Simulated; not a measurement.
**ZrO2 (P2_1/c): band gap by G0W0 on PBE**

How far does one-shot GW move the PBE gap of ZrO2 (P2_1/c)?

Method: PBE, then G0W0 on it, plane waves, PAW.

**The experiments to reproduce.**

- Gap 4.85 eV: direct optical gap from Tauc plot, main transition; UV-vis diffuse reflectance, Tauc plot; powder (white zirconia pyrolysed in air at 1400 C, pure monoclinic) (“Dominating role of crystal structure over defect chemistry in black and white zirconia on visible light photocatalytic activity”, 2018, pmc:5882956).

- Gap 4.61 eV: direct optical gap from Tauc plot, main transition; UV-vis diffuse reflectance, Tauc plot; powder (white zirconia pyrolysed in air at 900 C, about 1% tetragonal, some free carbon) (“Dominating role of crystal structure over defect chemistry in black and white zirconia on visible light photocatalytic activity”, 2018, pmc:5882956).

**1. The structure**

Symmetry: P2_1/c, No. 14, monoclinic system. Conventional cell: a = 5.146 Å, b = 5.208 Å, c = 5.315 Å, α = 90.00°, β = 99.25°, γ = 90.00°. Nearest to Zr lie 7 O at 2.05 to 2.27 Å. Nearest to O lie 3 Zr at 2.05 to 2.16 Å. Nearest to O lie 4 Zr at 2.15 to 2.27 Å. Farther neighbours and most contacts between anions are not listed.

The cell and positions come from the Crystallography Open Database and are kept as given unless a step says otherwise.

**2. Bands along the symmetry lines**

Levels along a band path and on the mesh show where this functional puts the band edges.

This step: DFT, PBE, plane waves, PAW; PAW set soft_1.

Input file input.yaml:

```yaml
crystal:
  lattice:
    - [5.1462, 0.0, 0.0]
    - [0.0, 5.2082, 0.0]
    - [-0.8543355407, 0.0, 5.2463940982]
  atoms:
    - { symbol: Zr, position: [0.2754, 0.0395, 0.2083] }
    - { symbol: Zr, position: [0.7246, 0.5395, 0.2917] }
    - { symbol: Zr, position: [0.7246, 0.9605, 0.7917] }
    - { symbol: Zr, position: [0.2754, 0.4605, 0.7083] }
    - { symbol: O, position: [0.07, 0.3317, 0.3447] }
    - { symbol: O, position: [0.93, 0.8317, 0.1553] }
    - { symbol: O, position: [0.93, 0.6683, 0.6553] }
    - { symbol: O, position: [0.07, 0.1683, 0.8447] }
    - { symbol: O, position: [0.4496, 0.7569, 0.4792] }
    - { symbol: O, position: [0.5504, 0.2569, 0.0208] }
    - { symbol: O, position: [0.5504, 0.2431, 0.5208] }
    - { symbol: O, position: [0.4496, 0.7431, 0.9792] }
kpoints:
  mp_grid: { grid: [4, 4, 4] }
  band_path:
    path:
      - [0.0, 0.0, 0.0]
      - [0.0, 0.5, 0.0]
      - [0.0, 0.5, 0.5]
      - [0.0, 0.0, 0.5]
      - [0.0, 0.0, 0.0]
      - [-0.5, 0.0, 0.5]
      - [-0.5, 0.5, 0.5]
      - [0.0, 0.5, 0.0]
      - [-0.5, 0.5, 0.0]
      - [-0.5, 0.0, 0.0]
      - [0.0, 0.0, 0.0]
    npoints: 10
hamiltonian:
  xc: pbe
  pseudopotentials: { kind: paw, paw: { folder: soft_1 } }
scf:
  occupations: { method: fermi_dirac, width: 0.02 }
  n_extra_bands: 8
output:
  eigenvalues: true
  write_density: true
  write_potential: true
  elf: true
  volumetric_format: npy
```

Launch:

```console
dft run input.yaml --threads 3 --pin off --max-ram 92160MiB --backend cuda --events-out ev --progress --plain --runs-dir out --devices 1 --max-vram 13GiB
```

Numbers of over 12 decimals in the logs are rounded to 6 here.

The log of the run:

```text
scf.n_extra_bands = 8 over 48 filled bands (N_el = 96.0): the run solves 56 bands
GPUs: using 1 of 1 available (devices: 1).
Engine: dft, x86_64-unknown-linux-gnu
Pseudopotentials: kind: paw
Pseudopotential: Zr, paw, valence charge 12, recommended cutoff 420 eV (normal), soft_1/Zr.paw
Pseudopotential: O, paw, valence charge 6, recommended cutoff 420 eV (normal), soft_1/O.paw
Functional definition: PBE
  parameter kappa = 0.804
  parameter beta = 0.066725
  exchange = pbe_x(kappa = kappa, mu = beta*pi^2/3)
  correlation = pbe_c(beta = beta)
device memory: the entry about to start is reckoned to put 2.9 GiB on a device that reports 32.1 GiB free (of which the cap on the GPU budget leaves the run 13.0 GiB)
GPU FFT provider: cuFFT
GPU libraries: cuBLAS 13.8.2, cuFFT 12.4.0, cuSOLVER 12.3.4
Crystal: 12 atoms, lattice volume = 140.616 Å³
Basis set: ecut = 420 eV, 2751 PW (Γ)
Bands: 56, of which v1, the nominal top of the filled ones, is band 48 counted from 1 (47 counted from 0)
Symmetry: 4 space group operations
Space group: P21/c (ITA 14), of the structure as read, at distance tolerance 5.2e-5 Å
k-points: 30 of 64
Non-local potential: Zr, projectors of the file, l = 0: 3, l = 1: 2, l = 2: 2, l = 3: 1
Non-local potential: O, projectors of the file, l = 0: 2, l = 1: 2, l = 2: 1
PAW form: soft (Blöchl's): semilocal exchange-correlation on the pseudo side does not see the compensation charge
PAW one-centre angular grid: Zr, 590 points (default); XC on 64 Gauss nodes
PAW one-centre angular grid: O, 110 points (default); XC on 64 Gauss nodes
Initial density: superposition of atomic densities (chi_scale 0.1, normalization cell, long waves kept (reshape's long-wave potential 0.02 eV rms))
Initial wavefunctions: pseudopotential atomic-orbital guess
GPU buffer pool allocated for 46656 grid points (all kernels)
GPU transforms: local potential and band sums: pruned to the plane-wave sphere, on 36×36×36
Functional: x = pbe(κ = 0.804, μ = 0.219515), c = pbe(β = 0.066725)
SCF iter   1: F=—  HF=-21296.694134 eV  |F-HF|=—  |Δ(HF+E_count)|=         —  Δρ=5.70e-2  dr2=4.52e0  ethr=3.10e-3  ⟨swp⟩=6.5  Hψ=5776  notcnv=0
preconditioner: auto → Resta (q_TF=auto, 2.560 Å⁻¹)  ε∞=4.2  [insulator: Δε(μ)=3.741 eV  Ē_g=16.390 eV  σ=0.020 eV  W_gap=1.00  n_scr=34 (ndim 8)  ℏωp=29.4 eV  f_vac=0.000  D(μ)=0.00/eV (n_scr^D=0)  ε∞_Penn≈4.2]
SCF iter   2: F=—  HF=-21296.263422 eV  |F-HF|=—  |Δ(HF+E_count)|=   4.31e-1  Δρ=3.31e-2  dr2=1.26e0  ethr=3.10e-3  ⟨swp⟩=2.0  Hψ=2863  notcnv=0  defer=60
SCF iter   3: F=—  HF=-21296.239919 eV  |F-HF|=—  |Δ(HF+E_count)|=   2.35e-2  Δρ=1.55e-2  dr2=4.18e-1  ethr=1.32e-3  ⟨swp⟩=2.3  Hψ=2533  notcnv=0  defer=60
SCF iter   4: F=—  HF=-21296.196917 eV  |F-HF|=—  |Δ(HF+E_count)|=   4.30e-2  Δρ=3.56e-3  dr2=1.53e-2  ethr=4.35e-4  ⟨swp⟩=2.0  Hψ=2974  notcnv=0  defer=60
SCF iter   5: F=—  HF=-21296.211292 eV  |F-HF|=—  |Δ(HF+E_count)|=   1.44e-2  Δρ=2.08e-3  dr2=5.04e-3  ethr=1.59e-5  ⟨swp⟩=2.5  Hψ=2791  notcnv=0  defer=60
SCF iter   6: F=—  HF=-21296.211043 eV  |F-HF|=—  |Δ(HF+E_count)|=   2.49e-4  Δρ=5.26e-4  dr2=3.80e-4  ethr=5.25e-6  ⟨swp⟩=2.0  Hψ=2743  notcnv=0  defer=60
SCF iter   7: F=—  HF=-21296.211216 eV  |F-HF|=—  |Δ(HF+E_count)|=   1.73e-4  Δρ=1.10e-4  dr2=1.51e-5  ethr=3.95e-7  ⟨swp⟩=2.4  Hψ=2679  notcnv=0  defer=60
SCF iter   8: F=—  HF=-21296.211660 eV  |F-HF|=—  |Δ(HF+E_count)|=   4.44e-4  Δρ=2.42e-5  dr2=8.51e-7  ethr=1.57e-8  ⟨swp⟩=2.5  Hψ=2905  notcnv=0  defer=60
SCF iter   9: F=-21296.211661 eV  HF=-21296.211661 eV  |F-HF|=2.02e-8  |Δ(HF+E_count)|=   1.37e-6  Δρ=5.16e-6  dr2=3.48e-8  ethr=1.04e-10  ⟨swp⟩=11.6  Hψ=5816  notcnv=0
SCF 1 converged in 9 iterations: F = -21296.211661 eV  dr2 = 3.48e-8
  greatest PAW one-centre occupation: 0.997 electrons in one spin orbital (limit 2), on the Zr atom at site 3 (counted from 0), in its partial waves of l = 0
device memory: the entry about to start is reckoned to put 2.7 GiB on a device that reports 39.5 GiB free (of which the cap on the GPU budget leaves the run 13.0 GiB)
NSCF: frozen V_eff on 101 k-points
SCF converged after 9 iterations
Free energy (F): -21296.211661 eV
Harris-Foulkes:  -21296.211661 eV  (|F-HF|=2.02e-8)
Internal energy: -21296.211661 eV  (E = F + TS)
E sigma→0 (E₀):  -21296.211661 eV
Fermi energy:    12.319502 eV
--- Per-component energies (eV) ---
  E_band       = -365.596070
  E_kinetic    = 2625.155845
  E_local      = -4966.003739  (includes V_loc(G=0)·N_el)
  E_nonlocal   = 705.911364
  E_hartree    = 1732.316511
  E_xc         = -1200.602722
  E_vxc        = -1473.833925  (∫ρ·V_xc dr)
  E_paw        = -13155.151030  (= ΣΔE_a)
  E_vpaw       = -721.467523  (= ΣTr[D̂ρ^β])
  E_aug_tail   = 0.006132  (compensation charges beyond the density's cutoff)
  E_ewald      = -7037.844022
  E_smearing   = -0.000000  (= −TS)
  E_closure    = -0.000000  (closes the sum)
  Σ components = -21296.211661   (vs F -21296.211661, Δ=0.00e0)
--- Band table (eV; the first three rows and the last of 30) ---
  k-point 0: bands = [... 44 lower, 9.8780, 9.9885, 10.2781, 10.4618, 14.5275, 14.8675, 15.1671, 15.4393, ... 4 higher]
  k-point 1: bands = [... 44 lower, 9.8416, 9.9321, 10.1104, 10.2337, 14.6008, 14.8897, 14.9372, 15.3152, ... 4 higher]
  k-point 2: bands = [... 44 lower, 9.7559, 9.7559, 10.0186, 10.0186, 14.7688, 14.7688, 15.0243, 15.0243, ... 4 higher]
  k-point 29: bands = [... 44 lower, 9.4772, 9.4772, 9.7870, 9.7870, 14.6255, 14.6255, 15.1447, 15.1447, ... 4 higher]
```

Elapsed: 14 s, on 1 × NVIDIA H100 80GB HBM3 (shared by 6 runs) with 3 threads of AMD EPYC 7R13 (Zen 3), shared host; peak memory 0.94 GiB; 9.8 s of CPU time.

In the SCF lines HF is the Harris–Foulkes energy and dr2 the Hartree energy of the density residual, in eV; the loop may stop once dr2 is under the threshold and the program's other checks hold. Hψ counts applications of the Hamiltonian.

This step gave:

- filled bands: 48
- gap: 3.712 eV
- valence top at: Γ
- conduction bottom at: Y_2
- least direct gap: 3.788 eV

Over mesh and path the gap is 3.712 eV, from k = Γ to k = (-0.500, 0.000, 0.000). The least direct gap found is 3.788 eV, at k = (-0.500, 0.000, 0.000).

The electronic bands at the labelled points (eV, zero at the top of the highest nominally filled band):

```csv
point,band 45,band 46,band 47,band 48,band 49,band 50,band 51,band 52
Γ,-0.58,-0.47,-0.18,0.00,4.07,4.41,4.71,4.98
halfway,-0.85,-0.72,-0.25,-0.21,4.47,4.56,4.77,4.82
Z,-0.80,-0.80,-0.40,-0.40,4.59,4.59,4.92,4.92
halfway,-0.77,-0.77,-0.50,-0.50,4.51,4.51,4.73,4.73
D,-0.88,-0.88,-0.61,-0.61,4.41,4.41,4.55,4.55
halfway,-0.73,-0.73,-0.57,-0.57,4.32,4.32,4.68,4.68
B,-0.71,-0.71,-0.44,-0.44,4.31,4.31,4.56,4.56
halfway,-0.62,-0.53,-0.35,-0.23,4.14,4.43,4.48,4.85
Γ,-0.58,-0.47,-0.18,0.00,4.07,4.41,4.71,4.98
halfway,-0.84,-0.62,-0.49,-0.16,4.21,4.24,4.58,4.93
A,-0.88,-0.88,-0.46,-0.46,3.92,3.92,4.92,4.92
halfway,-0.74,-0.74,-0.62,-0.62,3.99,3.99,4.84,4.84
E,-0.98,-0.98,-0.67,-0.67,4.16,4.16,4.68,4.68
halfway,-0.96,-0.96,-0.57,-0.57,4.32,4.32,4.85,4.85
Z,-0.80,-0.80,-0.40,-0.40,4.59,4.59,4.92,4.92
halfway,-0.81,-0.81,-0.57,-0.57,4.41,4.41,4.79,4.79
C2,-0.87,-0.87,-0.54,-0.54,4.36,4.36,4.66,4.66
halfway,-0.84,-0.60,-0.59,-0.34,4.01,4.24,4.74,4.93
Y2,-0.65,-0.54,-0.42,-0.08,3.71,4.60,4.65,4.81
halfway,-0.64,-0.53,-0.49,-0.04,4.03,4.30,4.60,4.83
Γ,-0.58,-0.47,-0.18,0.00,4.07,4.41,4.71,4.98
```

Valence density in the ac plane at fractional y = 0.243, with atoms of O within 0.2 Å of it. It is the smooth field of the valence electrons, not physical close to the nuclei.

Values in e/Å³, 14 rows by 14 columns, each cell a mean:
```
1.0 1.5 1.0 0.4 0.2 0.5 1.7 3.9 3.1 1.1 0.3 0.1 0.1 0.3
2.7 3.7 2.0 0.6 0.2 0.3 0.6 0.9 0.7 0.3 0.1 0.1 0.2 0.8
2.8 3.3 1.6 0.6 0.3 0.2 0.2 0.2 0.2 0.1 0.1 0.1 0.3 0.9
1.1 1.2 0.7 0.4 0.3 0.2 0.2 0.2 0.3 0.2 0.1 0.1 0.2 0.5
0.3 0.3 0.3 0.2 0.2 0.2 0.5 1.0 1.1 0.7 0.3 0.1 0.1 0.2
0.1 0.2 0.2 0.2 0.2 0.4 1.3 3.9 4.3 1.8 0.4 0.1 0.1 0.1
0.2 0.3 0.3 0.2 0.2 0.6 2.4 6.7 6.3 2.3 0.5 0.1 0.1 0.1
0.8 1.2 0.8 0.4 0.2 0.5 1.7 4.1 3.3 1.1 0.3 0.1 0.1 0.3
2.1 2.9 1.6 0.5 0.2 0.3 0.6 1.0 0.8 0.3 0.1 0.1 0.2 0.7
2.2 2.7 1.4 0.5 0.3 0.2 0.2 0.3 0.2 0.1 0.1 0.1 0.2 0.8
0.9 1.0 0.7 0.5 0.4 0.3 0.2 0.2 0.3 0.2 0.1 0.1 0.2 0.4
0.3 0.3 0.3 0.3 0.3 0.3 0.5 0.9 1.1 0.6 0.2 0.1 0.1 0.2
0.1 0.2 0.2 0.2 0.2 0.4 1.3 3.8 4.2 1.8 0.4 0.1 0.1 0.1
0.2 0.4 0.3 0.2 0.2 0.6 2.4 6.8 6.4 2.3 0.5 0.1 0.1 0.1
```
Columns run along a (5.1 Å), rows up along c (5.3 Å). Atoms in or near the plane, at fractional coordinates: O at (0.55, 0.02), O at (0.55, 0.52).

ELF in the ac plane at fractional y = 0.243, with atoms of O within 0.2 Å of it. It is the smooth field of the valence electrons, not physical close to the nuclei.

Ten even steps from '_' (0.03) to '@' (0.80), each cell a mean:
```
@@@@@@++..++@@@@@@@@==__..##
@@@@@@++..::##@@%%==..__==@@
@@@@@@==____..::..______++@@
@@@@++::..____::--::____--%%
==--..____..++%%@@%%==____--
__________==@@%%%%@@##..____
==++==....**@@****@@##..__..
@@@@%%==..++@@%%@@@@++__..**
@@@@@@++__::##@@%%++..__==@@
@@@@%%--..__..::..______++@@
@@%%==::..____::--::____--##
==--........++%%@@%%==____--
__________==@@@@%%@@##..____
==**==....**@@++**@@##..__..
```
Columns run along a (5.1 Å), rows up along c (5.3 Å). Atoms in or near the plane, at fractional coordinates: O at (0.55, 0.02), O at (0.55, 0.52).

[end of part 1 of 3]

[Paths, hosts, dates, memory and timing lines, banners, echoed tables and standing remarks are left out of the program output.]

[Logs are printed without paths, hosts, clocks, repeated set-up lines and the standing remarks that a program may print on its own settings, such as how far it seeks lower states.]

[Runs of the session that timed out or met a known fault of the program may be left out.]

[Cells called generated may have been cut or substituted from an entry of the Crystallography Open Database or the Materials Project.]

[Hosts, paths, dates, database ids (printed as entryN), source tags and the programs' standing remarks are cut or masked in the printed files.]

[Where an RPA ε∞ is given, it is that of the G0W0 mesh and is not shown converged in it. Names of k-points follow the symmetry that the program found, which can be lower than the space group named. Band edges on a path are those of the sampled points; other points can move an edge, and change direct to indirect where valleys lie close.]

[Hybrid gaps are those of their k-mesh and are not shown converged in it.]
